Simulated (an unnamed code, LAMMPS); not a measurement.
**Molecular dynamics of liquid mixture of tetramethylsilane and H2O at 300 K (130 atoms)**

Wanted: a short trajectory of liquid mixture of tetramethylsilane and H2O at 300 K (130 atoms) with its pair distributions.

Method: Kohn-Sham DFT, PBE+D4, PAW (set soft_2), plane waves, in the unnamed code.

### 1. Starting point

The cell holds 130 atoms: 20 C, 5 Si, 90 H and 15 O. Its edges and angles: a = 11.635 Å, b = 11.635 Å, c = 11.635 Å, α = 90.0°, β = 90.0°, γ = 90.0°. 5 tetramethylsilane, 15 H2O placed at random, at 0.75 g/cm³; overlaps pushed apart, then 10 ps at 450 K with MMFF94 bonds, angles, torsions, charges and radii (Halgren, J. Comput. Chem. 17, 490 (1996)) in harmonic and 12-6 forms; SPC/E water (Berendsen, Grigera and Straatsma, J. Phys. Chem. 91, 6269 (1987)). Snapshot after 20 ps at 300 K and fixed volume.

Limits known from the start: The network of contacts between molecules at the start is that of the classical potential that made the cell. The density was typed from a rule of thumb and may lie off the real one at this temperature. The Brillouin zone is sampled at Γ only, in a cell whose shortest periodic width is 12 Å.

### 2. The classical run that made the cell

A classical potential makes the cell.

This step: classical MD, MMFF94 bonds, angles, torsions, charges and radii (Halgren, J. Comput. Chem. 17, 490 (1996)) in harmonic and 12-6 forms; SPC/E water (Berendsen, Grigera and Straatsma, J. Phys. Chem. 91, 6269 (1987)) (LAMMPS 22 Jul 2025 - Update 4).

The input, in.lmp:

```
# liquid mixture of tetramethylsilane and H2O
units real
atom_style full
boundary p p p
bond_style harmonic
angle_style harmonic
dihedral_style opls
improper_style harmonic
special_bonds lj 0 0 0.5 coul 0 0 0.75
read_data data.lmp
neigh_modify delay 0 every 1 check yes one 4000
comm_modify cutoff 12.0
timestep 0.5
thermo_style custom step time temp pe press density
thermo_modify norm yes
# push overlapping molecules apart
pair_style soft 2.6
pair_coeff * * 0.0
variable a equal ramp(1,60)
fix ad all adapt 1 pair soft a * * v_a
velocity all create 450 529361 mom yes dist gaussian
fix lim all nve/limit 0.03
fix lan all langevin 450 450 50 529362 zero yes
thermo 1000
run 3000 post no
unfix ad
pair_style lj/cut/coul/long 9.0
pair_modify mix arithmetic tail yes
pair_coeff 1 1 0.0678 3.3680   # C
pair_coeff 2 2 0.2508 4.1360   # Si
pair_coeff 3 3 0.0216 2.5400   # H
pair_coeff 4 4 0.1553 3.1660   # O
pair_coeff 5 5 0.0000 1.0000   # H
kspace_style pppm 1.0e-4
# [... 18 lines left out ...]
compute msd all msd com yes
thermo 5000
fix md all nvt temp 300 300 100
run 20000 post no
print "== T300: mean square displacement over the hold $(c_msd[4]:%.2f) A^2"
unfix md
uncompute msd
write_dump all custom T300.dump id type xs ys zs modify sort id
```

On the command line:

```sh
> lmp -in in.lmp -log none -nocite
```

Numbers of over 12 decimals in the logs are rounded to 6 here.

The program printed:

```text
LAMMPS (22 Jul 2025 - Update 4)
Reading data file ...
  orthogonal box = (0 0 0) to (11.63475 11.63475 11.63475)
  130 atoms
  orthogonal box = (0 0 0) to (11.63475 11.63475 11.63475)
  110 bonds
  165 angles
  180 dihedrals
WARNING: Bond/angle/dihedral extent > half of periodic box length
   Step          Time           Temp          PotEng         Press         Density
         0   0              450            0.21753765    -4493.9972      0.74999994
      1000   500            426.91465      1.0875292      4301.3516      0.74999994
      2000   1000           426.42883      0.88492354     11988.239      0.74999994
[... 46 lines left out ...]
WARNING: Bond/angle/dihedral extent > half of periodic box length
   Step          Time           Temp          PotEng         Press         Density
[... 2 lines left out ...]
     25000   24000          279.08462     -0.63029159     343.11992      0.74999994
     30000   29000          305.27025     -0.76104657     5155.2739      0.74999994
     35000   34000          339.93262     -0.73992236    -223.70011      0.74999994
     37000   36000          316.47        -0.66799206    -1370.6936      0.74999994
WARNING: Bond/angle/dihedral extent > half of periodic box length
20000 steps with 130 atoms
== T300: mean square displacement over the hold 36.06 A^2
```

The input also reads data.lmp (atoms, bonds and types; not printed here).

### 3. Single point at the start

A single point comes first, to see the forces before anything moves.

The input, input.yaml:

```yaml
crystal:
  lattice:
    - [11.63475, 0.0, 0.0]
    - [0.0, 11.63475, 0.0]
    - [0.0, 0.0, 11.63475]
  atoms:
    - { symbol: C, position: [0.83584, 0.45341, 0.7038] }
    - { symbol: Si, position: [0.84101, 0.37115, 0.84362] }
    - { symbol: C, position: [0.98778, 0.37072, 0.89535] }
    - { symbol: C, position: [0.80698, 0.22453, 0.81205] }
    - { symbol: C, position: [0.75502, 0.41826, 0.95768] }
    - { symbol: H, position: [0.9047, 0.4242, 0.65838] }
    - { symbol: H, position: [0.76017, 0.44265, 0.64986] }
    - { symbol: H, position: [0.85437, 0.5437, 0.73072] }
    - { symbol: H, position: [0.98489, 0.31133, 0.97087] }
    - { symbol: H, position: [0.02079, 0.45254, 0.93058] }
    - { symbol: H, position: [0.04366, 0.33739, 0.8279] }
    - { symbol: H, position: [0.8651, 0.19584, 0.74018] }
    - { symbol: H, position: [0.7177, 0.22242, 0.79021] }
    - { symbol: H, position: [0.83024, 0.16684, 0.88261] }
    - { symbol: H, position: [0.74296, 0.51321, 0.94942] }
    - { symbol: H, position: [0.79654, 0.38886, 0.03658] }
    - { symbol: H, position: [0.67373, 0.38113, 0.95509] }
    - { symbol: C, position: [0.23413, 0.05568, 0.79554] }
    - { symbol: Si, position: [0.09912, 0.98177, 0.77051] }
    - { symbol: C, position: [0.13511, 0.83238, 0.73874] }
    - { symbol: C, position: [0.00789, 0.03777, 0.65916] }
    - { symbol: C, position: [0.01173, 0.00111, 0.90538] }
    - { symbol: H, position: [0.26932, 0.02959, 0.87578] }
    - { symbol: H, position: [0.29872, 0.02394, 0.73228] }
    - { symbol: H, position: [0.22799, 0.15012, 0.79897] }
    - { symbol: H, position: [0.16556, 0.78514, 0.8156] }
    - { symbol: H, position: [0.19458, 0.81902, 0.66884] }
    - { symbol: H, position: [0.05552, 0.77878, 0.71953] }
    - { symbol: H, position: [0.92173, 0.01003, 0.66316] }
    - { symbol: H, position: [0.03658, 0.00993, 0.57206] }
    - { symbol: H, position: [0.00478, 0.13326, 0.66356] }
    - { symbol: H, position: [0.98829, 0.09195, 0.92152] }
    [... 92 atom lines left out ...]
    - { symbol: O, position: [0.63982, 0.1847, 0.43221] }
    - { symbol: H, position: [0.57083, 0.1421, 0.46074] }
    - { symbol: H, position: [0.70411, 0.1293, 0.41862] }
    - { symbol: O, position: [0.35867, 0.76254, 0.29281] }
    - { symbol: H, position: [0.28173, 0.76437, 0.33106] }
    - { symbol: H, position: [0.3589, 0.81696, 0.22629] }
kpoints:
  mp_grid: { grid: [1, 1, 1] }
hamiltonian:
  xc: pbe
  dispersion: d4
scf:
  occupations: { method: fermi_dirac, width: 0.025 }
output:
  forces: true
  stress: true
```

On the command line:

```sh
> dft run input.yaml --threads 4 --pin off --max-ram 8192MiB --backend cpu --events-out ev --progress --plain --runs-dir out
```

The program printed:

```text
Engine: dft, aarch64-unknown-linux-gnu
Pseudopotentials: kind: paw
Pseudopotential: C, paw, valence charge 4, recommended cutoff 420 eV (normal), C.paw
Pseudopotential: Si, paw, valence charge 4, recommended cutoff 420 eV (normal), Si.paw
Pseudopotential: H, paw, valence charge 1, recommended cutoff 420 eV (normal), H.paw
Pseudopotential: O, paw, valence charge 6, recommended cutoff 420 eV (normal), O.paw
Functional definition: PBE
  parameter kappa = 0.804
  parameter beta = 0.066725
  exchange = pbe_x(kappa = kappa, mu = beta*pi^2/3)
  correlation = pbe_c(beta = beta)
Crystal: 130 atoms, lattice volume = 1574.966 Å³
Basis set: ecut = 420 eV, 30839 PW (Γ), exchange–correlation on 160×160×160 points (8 copies of the dense FFT grid, shifted against one another)
Bands: 270, of which v1, the nominal top of the filled ones, is band 140 counted from 1 (139 counted from 0)
Symmetry: 1 space group operations
Space group: P1 (ITA 1), of the structure as read, at distance tolerance 1.2e-4 Å
k-points: 1
Non-local potential: C, projectors of the file, l = 0: 2, l = 1: 2, l = 2: 1
Non-local potential: Si, projectors of the file, l = 0: 2, l = 1: 2, l = 2: 2
Non-local potential: H, projectors of the file, l = 0: 2, l = 1: 1
Non-local potential: O, projectors of the file, l = 0: 2, l = 1: 2, l = 2: 1
PAW form: soft (Blöchl's): semilocal exchange-correlation on the pseudo side does not see the compensation charge
PAW one-centre angular grid: C, 110 points (default); XC on 64 Gauss nodes
PAW one-centre angular grid: Si, 110 points (default); XC on 64 Gauss nodes
PAW one-centre angular grid: H, 110 points (default); XC on 64 Gauss nodes
PAW one-centre angular grid: O, 110 points (default); XC on 64 Gauss nodes
Initial density: superposition of atomic densities (neutral atoms: chi_scale 0, normalization atom), corrected by the library's trained network
Initial wavefunctions: pseudopotential atomic-orbital guess
Functional: x = pbe(κ = 0.804, μ = 0.219515), c = pbe(β = 0.066725)
SCF iter   1: F=—  HF=-18161.764803 eV  |F-HF|=—  |Δ(HF+E_count)|=         —  Δρ=2.87e-3  dr2=2.66e-1  ethr=1.77e-3  ⟨swp⟩=6.0  Hψ=1303  notcnv=0  defer=53
preconditioner: auto → Resta (q_TF=auto, 2.046 Å⁻¹)  ε∞=2.1  [insulator: Δε(μ)=4.589 eV  Ē_g=14.865 eV  σ=0.025 eV  W_gap=1.00  n_scr=250 (ndim 8)  ℏωp=15.5 eV  f_vac=0.300  D(μ)=0.00/eV (n_scr^D=0)  ε∞_Penn≈2.1]
SCF iter   2: F=—  HF=-18161.716308 eV  |F-HF|=—  |Δ(HF+E_count)|=   4.85e-2  Δρ=1.40e-3  dr2=6.72e-2  ethr=9.49e-5  ⟨swp⟩=3.0  Hψ=426  notcnv=0  defer=123
SCF iter   3: F=—  HF=-18161.707669 eV  |F-HF|=—  |Δ(HF+E_count)|=   8.64e-3  Δρ=7.19e-4  dr2=1.34e-2  ethr=2.40e-5  ⟨swp⟩=3.0  Hψ=295  notcnv=0  defer=15
automatic band count: iteration 3 solves 162 bands in place of 270: the levels show a gap, and the empty bands left out lie too high to hold charge; the band table lists the bands solved (type scf.n_extra_bands for more)
SCF iter   4: F=—  HF=-18161.705285 eV  |F-HF|=—  |Δ(HF+E_count)|=   2.38e-3  Δρ=3.54e-4  dr2=2.07e-3  ethr=4.79e-6  ⟨swp⟩=2.0  Hψ=293  notcnv=0  defer=15
SCF iter   5: F=—  HF=-18161.704827 eV  |F-HF|=—  |Δ(HF+E_count)|=   4.58e-4  Δρ=1.17e-4  dr2=2.07e-4  ethr=7.39e-7  ⟨swp⟩=2.0  Hψ=333  notcnv=0  defer=15
SCF iter   6: F=—  HF=-18161.704807 eV  |F-HF|=—  |Δ(HF+E_count)|=   2.08e-5  Δρ=4.45e-5  dr2=2.78e-5  ethr=7.39e-8  ⟨swp⟩=2.0  Hψ=289  notcnv=0  defer=15
SCF iter   7: F=—  HF=-18161.704973 eV  |F-HF|=—  |Δ(HF+E_count)|=   1.67e-4  Δρ=1.38e-5  dr2=2.81e-6  ethr=9.92e-9  ⟨swp⟩=3.0  Hψ=288  notcnv=0  defer=15
SCF iter   8: F=—  HF=-18161.704974 eV  |F-HF|=—  |Δ(HF+E_count)|=   5.00e-7  Δρ=5.72e-6  dr2=5.10e-7  ethr=1.00e-9  ⟨swp⟩=2.0  Hψ=283  notcnv=0  defer=15
SCF iter   9: F=-18161.704974 eV  HF=-18161.704974 eV  |F-HF|=3.75e-9  |Δ(HF+E_count)|=   1.61e-8  Δρ=1.18e-6  dr2=3.00e-8  ethr=3.57e-11  ⟨swp⟩=5.0  Hψ=625  notcnv=0
SCF 1 converged in 9 iterations: F = -18161.704974 eV  dr2 = 3.00e-8
  greatest PAW one-centre occupation: 0.865 electrons in one spin orbital (limit 2), on the O atom at site 115 (counted from 0), in its partial waves of l = 0
SCF converged after 9 iterations
Free energy (F): -18161.704974 eV
Harris-Foulkes:  -18161.704974 eV  (|F-HF|=3.75e-9)
Internal energy: -18161.704974 eV  (E = F + TS)
E sigma→0 (E₀):  -18161.704974 eV
Fermi energy:    -0.598209 eV
--- Per-component energies (eV) ---
  E_band       = -2395.506529
  E_kinetic    = 5919.413800
  E_local      = -19303.961290  (includes V_loc(G=0)·N_el)
  E_nonlocal   = 1552.027743
  E_hartree    = 7037.839984
  E_xc         = -3154.676828
  E_vxc        = -3878.929395  (∫ρ·V_xc dr)
  E_paw        = -6984.025765  (= ΣΔE_a)
  E_vpaw       = -759.656857  (= ΣTr[D̂ρ^β])
  E_aug_tail   = -0.079355  (compensation charges beyond the density's cutoff)
  E_ewald      = -3223.856071
  E_disp       = -4.387193  (pairwise vdW)
  E_smearing   = -0.000000  (= −TS)
  E_closure    = -0.000000  (closes the sum)
  Σ components = -18161.704974   (vs F -18161.704974, Δ=0.00e0)
--- Forces (eV/Å), atoms counted from 1 ---
  atom   1  C     -1.75651094     1.40067300     2.36254075
  atom   2  Si     0.77742548     0.24577636    -2.11275483
  atom   3  C      0.97762506     0.15857538     1.05644958
  atom   4  C      1.38444860    -1.53574581    -0.73521213
  atom   5  C     -0.17999896     2.27185927     1.29526415
  atom   6  H      2.58347639    -0.92872672    -1.79435665
  atom   7  H     -0.35168600     0.27989435     0.10886840
  atom   8  H     -0.38108362    -0.25454571    -0.64993825
  atom   9  H      0.24735920     0.16523347    -0.64281994
  atom  10  H      0.01776659    -0.14932082    -0.33382534
  atom  11  H      0.48598085    -0.08901951     0.11535811
  atom  12  H     -0.96158471     0.14407950     0.33701327
  atom  13  H     -0.86535169    -0.60647116    -0.40941853
  atom  14  H     -0.44791613    -0.09019950     0.19137061
[...]
atom 129  H      0.24821747     0.26662652    -0.95166982
  atom 130  H     -0.41401349    -0.83968041     1.17132837
  max |Σ_I F_I| component: 4.45e-5 eV/Å
--- Stress (GPa, compression-positive) ---
        1.571171       0.239369       0.372471
        0.239369       0.761817       0.043225
        0.372472       0.043224       0.939088
  P = ⅓ Tr σ = 1.0907 GPa (10.907 kbar)
```

Run time: 8 s. Hardware: 4 threads of Arm Neoverse V2, shared host; peak memory 1.6 GiB.

Numbers from this run:

```yaml
free_energy: -18161.7050 eV
free_energy_per_atom: -139.7054 eV/atom
scf_cycles: 9
pressure: 1.091 GPa
r_m_s_force_component: 0.8454 eV/Å
longest_force: 4.067 eV/Å
fermi_energy: -0.5982 eV
```

The r.m.s. force component of 0.85 eV/Å and the pressure of 1.1 GPa set the starting point.

Length of the force by element:

```
element  coordination  atoms  mean length of the force (eV/Å)  spread  least  most
      C           all     20                             2.28   0.822  0.950  4.07
      H           all     90                             1.03   0.632  0.101  3.64
      O           all     15                            0.789   0.268  0.341  1.33
     Si           all      5                             1.92   0.463   1.20  2.40
```

(Continued in part 2 of 2.)

[Logs are printed without paths, hosts, clocks, repeated set-up lines and the standing remarks that a program may print on its own settings, such as how far it seeks lower states.]

[Hosts, paths, dates, database ids (printed as entryN), source tags and the programs' standing remarks are cut or masked in the printed files.]

[The MMFF94 radii named for the starting cell were scaled by 0.96; in molecules described by MMFF94, hydrogen bound to N, O or S took a small fixed 12-6 site in their place.]
